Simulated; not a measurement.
# Charge state −2 of V_Be-P_C in Be2C (Fm-3m), part 2 of 2

Wanted: the geometry of V_Be-P_C at charge −2 in Be2C (Fm-3m), and the states that it brings. We take a cell of 81 host atoms with 1 site emptied and P put on another atom's site.

Plane-wave PAW DFT, PBE, LDA and PBEsol; relaxation and single points of a defect supercell at fixed charge in a uniform background.

So far: The structure; Relaxation, PBE.

## (3) Single point

Level of this step: plane-wave PAW DFT, PBE; single point of a charged defect supercell on the structure relaxed with PBE.

The relaxed structure is kept and the sampling changed to a 2×2×2 shifted mesh. This run also reports how far each state near the gap is spread, and the spin density at the nuclei.

The sampling is now a 2×2×2 shifted mesh.

Contents of qm2_M1.point/input.yaml:

```yaml
crystal:
  checkpoint: "../qm2_M1.relax.run"
  host: checkpoint
total_charge: -2
basis:
  ecutwfc: 420
  xc_grid: 2
hamiltonian:
  xc: pbe
kpoints:
  mp_grid: { grid: [2, 2, 2], shift: [0.5, 0.5, 0.5] }
magnetization:
  spin_polarized: true
  initial_magnetization: 1
  spin_locking: { lock_magnetization: hard }
scf:
  occupations: { method: fermi_dirac, width: 0.01 }
  max_iter: 60
output:
  forces: true
  eigenvalues: true
  charged_corrections:
    epsilon: 6.98
    static_epsilon: 14.93
    defect_position: [0.375, 0.541667, 0.375]
  eigenstates: { localisation: true }
  populations: true
  efg: {}
checkpoint:
  read: "../qm2_M1.relax.run"
  write: "../qm2_M1.point.run"
  compress: false
  write_wavefunctions: false
  write_every: 100000
```

On the command line:

```
dft run input.yaml --threads 2 --pin off --max-ram 3768MiB --backend cpu --events-out ev --progress --plain --runs-dir out
```

Numbers of over 12 decimals in the logs are rounded to 6 here.

The program printed:

```text
[...]
crystal.checkpoint: the structure is that of <dir>, a `relax` run, at its step 9: its result, under pbe at a charge of -2 e; 80 atoms read, 0 with a starting moment; crystal.structure_sha256 for this input is
[...]
Crystal: 80 atoms, lattice volume = 547.374 Å³
Basis set: ecut = 420 eV, 10777 PW (Γ), exchange–correlation on 128×128×128 points (8 copies of the dense FFT grid, shifted against one another)
Bands: 189, of which v1, the nominal top of the filled ones, is band 109 counted from 1 (108 counted from 0)
Symmetry: 1 space group operations
[...]
k-points: 4 of 8 (time reversal used)
[...]
Stability of the state it starts from, as read at its close in the collinear treatment: not read negative (Ritz values of 1 − χ₀K, real part plus size of imaginary part, from 0.87 to 1.4, by its mixing steps under no symmetry); [...]
Starting moments: Σ|m| = 1 μB on 80 of 80 sites; this step starts from the density that it was given
[...]
iter 1 solved again at ethr=3.03e-4 eV; its pass at ethr=3.10e-3 eV (dr2=6.57e-1 eV) is discarded
[...]
SCF iter   8: F=-12191.377102 eV  HF=-12191.377102 eV  |F-HF|=1.27e-11  |Δ(HF+E_count)|=   2.19e-8  Δρ=3.41e-7 (↑3.41e-7 ↓3.32e-7)  dr2=2.01e-9  dr2_m=1.63e-10  M=1.000 μB ∫|m|=1.010 μB  ethr=1.15e-11  ⟨swp⟩=3.0  Hψ=2897  notcnv=0
SCF 1 converged in 8 iterations: F = -12191.377102 eV  dr2 = 2.01e-9
[...]
SCF converged after 8 iterations
[...]
Magnetization: 1.0000 μB (109.0000 up, 108.0000 down)
Absolute magnetization: 1.0122 μB (∫|ρ↑−ρ↓|, with the PAW one-centre terms)
[...]
Per-site moments (μB) at R_I (Å): [(0.00150955, 0.723183), (0.00266661, 0.765583), (0.00405801, 0.768028), [... 77 left out ...]
Free energy (F): -12191.377102 eV
[...]
Internal energy: -12191.376963 eV  (E = F + TS)
E sigma→0 (E₀):  -12191.377033 eV
Entropy (-TS):   -0.000139 eV (-0.002 meV/atom)
Fermi energy:    11.498761 (↑ 11.763645, ↓ 10.390356) eV
[...]
--- Forces (eV/Å), atoms counted from 1 ---
  atom   1  Be     0.00577876    -0.20345058    -0.21142361
  atom   2  Be    -0.19475282     0.05791660     0.00924404
  [... 7 atoms left out ...]
  atom  10  Be     0.06248359     0.07514305     0.05304071
  [... 2 atoms left out ...]
  atom  13  Be    -0.08651903     0.00405294    -0.04342961
  [... 9 atoms left out ...]
  atom  23  Be    -0.03079702    -0.01903818    -0.12545826
  [... 13 atoms left out ...]
  atom  37  Be     0.03564216    -0.06613119    -0.04771991
  [... 3 atoms left out ...]
  atom  41  C      0.21186813     0.30742488     0.25799492
  [... 2 atoms left out ...]
  atom  44  C     -0.31847040    -0.22619520     0.22699465
  [... 1 atom left out ...]
  atom  46  Be     0.35662217     0.25902833    -0.22979878
  [... 2 atoms left out ...]
  atom  49  Be    -0.02837037     0.13112603     0.06224569
  atom  50  P     -0.30316024     0.21507545    -0.22482311
  [... 17 atoms left out ...]
  atom  68  C      0.22676973    -0.25119860    -0.30473471
  [... 12 atoms left out ...]
  max |Σ_I F_I| component: 7.80e-6 eV/Å
--- PAW observables at the nuclei: V_zz in 10²¹ V/m², potentials from the cell's mean, atoms counted from 1 ---
  [... 18 lines on atoms farther from the defect left out ...]
  atom  10  Be V_zz =    -0.252350   η = 0.7519   by run symmetry: allowed
            electrostatic potential = -244.812972 V   contact ρ = 238.726604 e/Å³   contact ρ_s (e/Å³): all electrons +0.003205, valence +0.003970
  [... 4 lines on atoms farther from the defect left out ...]
  atom  13  Be V_zz =    -0.231093   η = 0.7452   by run symmetry: allowed
[...]
atom  23  Be V_zz =    +0.230619   η = 0.2124   by run symmetry: allowed
[...]
atom  37  Be V_zz =    -0.249892   η = 0.6768   by run symmetry: allowed
[...]
atom  41  C  V_zz =    -0.998982   η = 0.0951   by run symmetry: allowed
[...]
atom  44  C  V_zz =    -1.052266   η = 0.1241   by run symmetry: allowed
[...]
atom  46  Be V_zz =    +0.290010   η = 0.0769   by run symmetry: allowed
[...]
atom  49  Be V_zz =    +0.235909   η = 0.1917   by run symmetry: allowed
[...]
atom  50  P  V_zz =    -0.995325   η = 0.1646   by run symmetry: allowed
[...]
atom  68  C  V_zz =    -1.042773   η = 0.0786   by run symmetry: allowed
[...]
--- Charged-cell corrections in eV (Makov–Payne, q = -2.000 e, ε = 6.980 of the electrons, 14.930 with the ions) ---
[...]
E_corr1          = +1.456816  (monopole, q²α_M/2εL)
  F Makov-Payne    = n/a  (the rows are of the electrons' constant alone; dft place-levels tells what screens the charge)
[...]
--- Band table (eV; the first three rows and the last of 8) ---
[...]
[... further k-points left out ...]
--- Löwdin populations: 80 sites ---
  site symbol       q [e]    m [muB]
     0     Be      0.5455     0.0014
     1     Be      0.5537     0.0011
  [... 7 atoms left out ...]
     9     Be      0.5541     0.0028
  [... 2 atoms left out ...]
    12     Be      0.5565     0.0028
  [... 9 atoms left out ...]
    22     Be      0.5520     0.0018
  [... 13 atoms left out ...]
    36     Be      0.5526     0.0015
  [... 3 atoms left out ...]
    40      C      6.3313    -0.0017
  [... 2 atoms left out ...]
    43      C      6.3291    -0.0012
  [... 1 atom left out ...]
    45     Be      0.5545     0.0028
  [... 2 atoms left out ...]
    48     Be      0.5525     0.0024
    49      P      6.7351    -0.0000
  [... 17 atoms left out ...]
    67      C      6.3322    -0.0001
  [... 12 atoms left out ...]
  spilling = 0.078914 (of n_electrons = 217.000000)
```

Elapsed: 2.7 min, on 2 threads of Arm Neoverse V1, shared host; peak memory 1.8 GiB.

In the SCF lines HF is the Harris–Foulkes energy and dr2 the Hartree energy of the density residual, in eV; the loop may stop once dr2 is under the threshold and the program's other checks hold. Hψ counts applications of the Hamiltonian.

Under PBE at a 2×2×2 shifted mesh the largest force component on this structure is 0.36 eV/Å, so it isn't at rest in these settings.

From eigenstates.tsv, first k-point; energies on the run's zero. The participation number counts the atoms that a state is spread over, of 80; bands count from 0.

| spin | band | energy (eV) | occupation | participation | largest share on | share |
| --- | --- | --- | --- | --- | --- | --- |
| down | 102 | 8.309 | 1.00 | 39.1 | C41 | 0.07 |
| down | 103 | 8.611 | 1.00 | 42.6 | C68 | 0.07 |
| down | 104 | 8.675 | 1.00 | 35.9 | P50 | 0.08 |
| down | 105 | 8.754 | 1.00 | 39.1 | C41 | 0.08 |
| down | 106 | 9.478 | 1.00 | 43.4 | C68 | 0.05 |
| down | 107 | 9.501 | 1.00 | 39.1 | P50 | 0.07 |
| down | 108 | 11.828 | 0.00 | 76.2 | Be46 | 0.02 |
| down | 109 | 11.907 | 0.00 | 77.6 | Be28 | 0.02 |
| down | 110 | 11.929 | 0.00 | 77.8 | C3 | 0.02 |
| down | 111 | 12.811 | 0.00 | 69.4 | Be46 | 0.03 |
| down | 112 | 12.880 | 0.00 | 68.7 | P50 | 0.04 |
| up | 103 | 8.601 | 1.00 | 42.6 | C68 | 0.07 |
| up | 104 | 8.664 | 1.00 | 36.0 | P50 | 0.08 |
| up | 105 | 8.738 | 1.00 | 38.9 | C41 | 0.08 |
| up | 106 | 9.468 | 1.00 | 43.3 | C68 | 0.06 |
| up | 107 | 9.491 | 1.00 | 39.1 | P50 | 0.07 |
| up | 108 | 11.709 | 1.00 | 76.0 | Be46 | 0.02 |
| up | 109 | 11.819 | 0.00 | 77.6 | Be28 | 0.02 |
| up | 110 | 11.844 | 0.00 | 77.8 | C6 | 0.02 |
| up | 111 | 12.725 | 0.00 | 70.6 | Be46 | 0.03 |
| up | 112 | 12.812 | 0.00 | 69.7 | P50 | 0.03 |
| up | 113 | 12.878 | 0.00 | 75.6 | Be31 | 0.02 |

Valence electrons by atom (Löwdin), nearest atoms first, with the excess over far atoms of the same element, which can also hold differences between inequivalent host sites (the log counts sites from 0):

| atom | distance from the centre (Å) | electrons | excess |
| --- | --- | --- | --- |
| P50 | 0.84 | 6.735 | - |
| Be13 | 1.93 | 0.557 | 0.003 |
| Be10 | 1.94 | 0.554 | 0.001 |
| Be37 | 1.94 | 0.553 | -0.001 |
| C41 | 2.48 | 6.331 | 0.031 |
| C68 | 2.48 | 6.332 | 0.032 |
| C44 | 2.48 | 6.329 | 0.029 |
| Be23 | 2.49 | 0.552 | -0.001 |

The atoms' spheres hold 0.25 of the 1 μB, none over 0.01 μB.

Contact couplings A = (2/3) μ0 ge μB gN μN ρs / (2S h), for each element's most abundant magnetic isotope:

| atom | isotope | distance from the centre (Å) | contact spin density (e/Å³) | A (MHz) |
| --- | --- | --- | --- | --- |
| P50 | 31P | 0.84 | 0.470 | 126.1 |
| C53 | 13C | 3.23 | 0.343 | 57.2 |
| C56 | 13C | 4.94 | 0.332 | 55.3 |
| C15 | 13C | 4.93 | 0.323 | 53.8 |
| C65 | 13C | 3.86 | 0.300 | 50.0 |
| C27 | 13C | 3.23 | 0.296 | 49.3 |
| C30 | 13C | 3.86 | 0.283 | 47.2 |
| C24 | 13C | 3.23 | 0.252 | 42.0 |
| C36 | 13C | 4.41 | 0.244 | 40.7 |
| C47 | 13C | 3.23 | 0.243 | 40.4 |

## (4) Single point, LDA

LDA on the same structure is run to see how far the result rests on the functional, though not on the errors that semilocal functionals share; the sampling changes too, to the zone centre alone, so differences hold both changes.

The sampling is now the zone centre alone.

Contents of qm2_M1.lda/input.yaml:

```yaml
crystal:
  checkpoint: "../qm2_M1.relax.run"
  host: checkpoint
total_charge: -2
basis:
  ecutwfc: 420
  xc_grid: 2
hamiltonian:
  xc: lda
kpoints:
  mp_grid: { grid: [1, 1, 1] }
magnetization:
  spin_polarized: true
  initial_magnetization: 1
  spin_locking: { lock_magnetization: hard }
scf:
  occupations: { method: fermi_dirac, width: 0.01 }
  max_iter: 60
output:
  forces: true
  eigenvalues: true
  charged_corrections:
    epsilon: 6.98
    static_epsilon: 14.93
    defect_position: [0.375, 0.541667, 0.375]
checkpoint:
  write: "../qm2_M1.lda.run"
  compress: false
  write_wavefunctions: false
  write_every: 100000
```

The program printed:

```text
[...]
Crystal: 80 atoms, lattice volume = 547.374 Å³
Basis set: ecut = 420 eV, 10777 PW (Γ), exchange–correlation on 128×128×128 points (8 copies of the dense FFT grid, shifted against one another)
Bands: 189, of which v1, the nominal top of the filled ones, is band 109 counted from 1 (108 counted from 0)
Symmetry: 1 space group operations
[...]
k-points: 1
[...]
Starting moments: Σ|m| = 1 μB on 80 of 80 sites
[...]
SCF iter   1: F=—  HF=-11732.342420 eV  |F-HF|=—  |Δ(HF+E_count)|=         —  Δρ=5.27e-2 (↑5.18e-2 ↓5.27e-2)  dr2=7.84e1  dr2_m=1.01e-2  M=1.000 μB ∫|m|=1.000 μB  β_m=0.30  ethr=3.10e-3  ⟨swp⟩=7.0  Hψ=2200  notcnv=0  defer=102
[...]
atom   2  Be     0.01134720    -0.00284534    -0.00432441
  [... 7 atoms left out ...]
  atom  10  Be    -0.00064614     0.02244981    -0.01200625
  [... 2 atoms left out ...]
  atom  13  Be    -0.00245351     0.01175131    -0.01097885
  [... 9 atoms left out ...]
  atom  23  Be     0.00540325    -0.02232680    -0.01017416
  [... 13 atoms left out ...]
  atom  37  Be    -0.00590044     0.01247848    -0.02114556
  [... 3 atoms left out ...]
  atom  41  C     -0.05817849    -0.08584977    -0.05520353
  [... 2 atoms left out ...]
  atom  44  C      0.08157782     0.06109589    -0.05982252
  [... 1 atom left out ...]
  atom  46  Be     0.00390531     0.00848636    -0.00867799
  [... 2 atoms left out ...]
  atom  49  Be     0.00903472     0.01110667     0.02197107
  atom  50  P      0.07420577    -0.05774042     0.06193834
  [... 17 atoms left out ...]
  atom  68  C     -0.05793879     0.05483830     0.08530907
  [... 12 atoms left out ...]
  max |Σ_I F_I| component: 2.06e-6 eV/Å
[...]
E_corr1          = +1.456816  (monopole, q²α_M/2εL)
[...]
--- Band table (eV) ---
[...]
[key lines of the parts left out:]
SCF converged after 10 iterations
Magnetization: 1.0000 μB (109.0000 up, 108.0000 down)
Free energy (F): -11708.624677 eV
Fermi energy:    11.679109 (↑ 11.702003, ↓ 10.672500) eV
```

Elapsed: 19 s, on 2 threads; peak memory 0.91 GiB; 36 s of CPU time.

Under LDA at the zone centre alone the largest force component on this structure is 0.09 eV/Å. Filled and empty levels lie 0.13 eV apart, against 0.26 eV under PBE at the same k-points.

The atoms' spheres hold 0.28 of the 1 μB, none over 0.03 μB.

## (5) Single point on the relaxed structure, PBEsol

PBEsol on the same structure is run to see how far the result rests on the functional, though not on the errors that semilocal functionals share.

qm2_M1.pbesol/input.yaml, as its differences from qm2_M1.lda/input.yaml of step 4:

```diff
@@ -8,3 +8,3 @@
 hamiltonian:
-  xc: lda
+  xc: pbesol
 kpoints:
@@ -26,3 +26,4 @@
 checkpoint:
-  write: "../qm2_M1.lda.run"
+  read: "../qm2_M1.relax.run"
+  write: "../qm2_M1.pbesol.run"
   compress: false
```

The program printed:

```text
[...]
Warning: checkpoint.read: hamiltonian.xc differs: saved pbe, current pbesol; the SCF iterates under this deck's functional from the saved state
[...]
Crystal: 80 atoms, lattice volume = 547.374 Å³
Basis set: ecut = 420 eV, 10777 PW (Γ), exchange–correlation on 128×128×128 points (8 copies of the dense FFT grid, shifted against one another)
Bands: 189, of which v1, the nominal top of the filled ones, is band 109 counted from 1 (108 counted from 0)
Symmetry: 1 space group operations
[...]
k-points: 1
[...]
SCF iter   7: F=-11927.612778 eV  HF=-11927.612778 eV  |F-HF|=2.95e-10  |Δ(HF+E_count)|=   3.86e-8  Δρ=4.03e-7 (↑4.03e-7 ↓3.90e-7)  dr2=3.04e-9  dr2_m=2.84e-11  M=1.000 μB ∫|m|=1.138 μB  ethr=4.61e-11  ⟨swp⟩=3.0  Hψ=814  notcnv=0
SCF 1 converged in 7 iterations: F = -11927.612778 eV  dr2 = 3.04e-9
[...]
SCF converged after 7 iterations
[...]
atom   2  Be     0.00222594     0.00108834    -0.00407637
  [... 7 atoms left out ...]
  atom  10  Be     0.01739608     0.01850518     0.00758887
  [... 2 atoms left out ...]
  atom  13  Be     0.00255399     0.00297320    -0.00215388
  [... 9 atoms left out ...]
  atom  23  Be    -0.01067386    -0.01146447    -0.00489281
  [... 13 atoms left out ...]
  atom  37  Be     0.01187222    -0.00723543    -0.01709015
  [... 3 atoms left out ...]
  atom  41  C     -0.00313101    -0.03150699    -0.00534176
  [... 2 atoms left out ...]
  atom  44  C      0.01939230     0.01292974    -0.01164633
  [... 1 atom left out ...]
  atom  46  Be     0.02418101     0.02492329    -0.02506032
  [... 2 atoms left out ...]
  atom  49  Be    -0.00694354     0.00569647     0.01102162
  atom  50  P     -0.00229219     0.00053055     0.00355661
  [... 17 atoms left out ...]
  atom  68  C     -0.00277776     0.00497567     0.03097759
  [... 12 atoms left out ...]
  max |Σ_I F_I| component: 1.80e-6 eV/Å
[...]
E_corr1          = +1.456816  (monopole, q²α_M/2εL)
[...]
--- Band table (eV) ---
[...]
[key lines of the parts left out:]
Magnetization: 1.0000 μB (109.0000 up, 108.0000 down)
Free energy (F): -11927.612778 eV
Fermi energy:    11.762114 (↑ 11.764308, ↓ 10.828783) eV
```

It took 15 s on 2 threads; peak memory 0.95 GiB; 29 s of CPU time.

Under PBEsol at the zone centre alone the largest force component on this structure is 0.03 eV/Å. Filled and empty levels lie 0.22 eV apart, against 0.26 eV under PBE at the same k-points.

The atoms' spheres hold 0.25 of the 1 μB, none over 0.03 μB.

From the caveats of place-levels on the PBE run of this state at a 2×2×2 shifted mesh, each cut to its opening words:

- charge −2 (1 μB): how wide its charge is, is not read beside other atoms or cores, and a band state would take no correction
- charge −2 (1 μB): a band-filling correction moves a carrier to the host's band edge, which changes its energy by -0.966 eV
- charge −2 (1 μB): the host's ions (past the first shell or, of a walk that freed a part, those that it held) aren't shown at rest: they stand up to 0.182 Å off their sites, 1.12 [...]
- charge −2 (1 μB): its moments are held at its close (magnetization.spin_locking), by a field of 0.210 eV a Bohr magneton, and its energy and levels are of the state that this [...]

Against step 4 (now PBEsol), the absolute moment goes from 1.08 to 1.14 μB.

## (6) Outcome

```yaml
charge: −2
total_moment: 1.00 μB, locked in the input
energy_gained_in_the_first_finished_relaxation_of_this_state_as_set_up: 4.75 eV, from the randomly displaced start
largest_displacement_from_the_ideal_sites_pbe: 0.20 Å
atoms_nearest_to_the_centre_pbe: P 0.84, Be 1.93, Be 1.94, Be 1.94, C 2.48, C 2.48, C 2.48, Be 2.49, Be 2.49, Be 2.52 Å
states_at_the_filling_edge: highest filled above lowest empty
```

What this shows: At charge −2 the cell relaxes by 4.75 eV from its start (a figure that depends in part on that start) in its first finished relaxation; after the last one (PBE) atoms stand up to 0.20 Å from the ideal sites. place-levels (PBE) holds charge −2 at 1 μB, and puts (−1/−2) at 1.30 eV (with band filling) above the valence top, with a gap of 1.17 eV. The energy fell by 4.748 eV from the randomly displaced start; against the sites as typed, Be10 ends farthest off, by 0.20 Å, once the mean shift is taken out. Under PBE at a 2×2×2 shifted mesh the largest force component on this structure is 0.36 eV/Å, so it isn't at rest in these settings. Under PBE at a 2×2×2 shifted mesh, the highest filled level lies above the lowest empty one, over k-points or spin channels, under a smearing of 0.01 eV. Under PBE at a 2×2×2 shifted mesh, the place-levels run that reads this state adds a band-filling term of -0.97 eV, which it does where it finds carriers beyond a band edge of the host. Under PBE the spin or a carrier reads as spread out; as far as it is, those hyperfine couplings shrink as the cell grows and aren't those of a centre alone. Under LDA at the zone centre alone, the place-levels run that reads this state adds a band-filling term of -1.45 eV, which it does where it finds carriers beyond a band edge of the host. Under PBEsol at the zone centre alone, the place-levels run that reads this state adds a band-filling term of -1.42 eV, which it does where it finds carriers beyond a band edge of the host. Keep in mind: PBE makes the gap too small and tends to spread out bound carriers; force components of up to 0.36 eV/Å remain in a run at the final settings.

[Logs are printed without paths, hosts, clocks, repeated set-up lines and the standing remarks that a program may print on its own settings, such as how far it seeks lower states.]

[Hosts, paths, dates, database ids (printed as entryN), source tags and the programs' standing remarks are cut or masked in the printed files.]

[A defect's name tells the site on which it was built; relaxed atoms can leave that site.]

[For some hosts the program warned that the k-mesh of the response run may be too coarse for force constants and the static dielectric constant; such warnings are not shown here.]
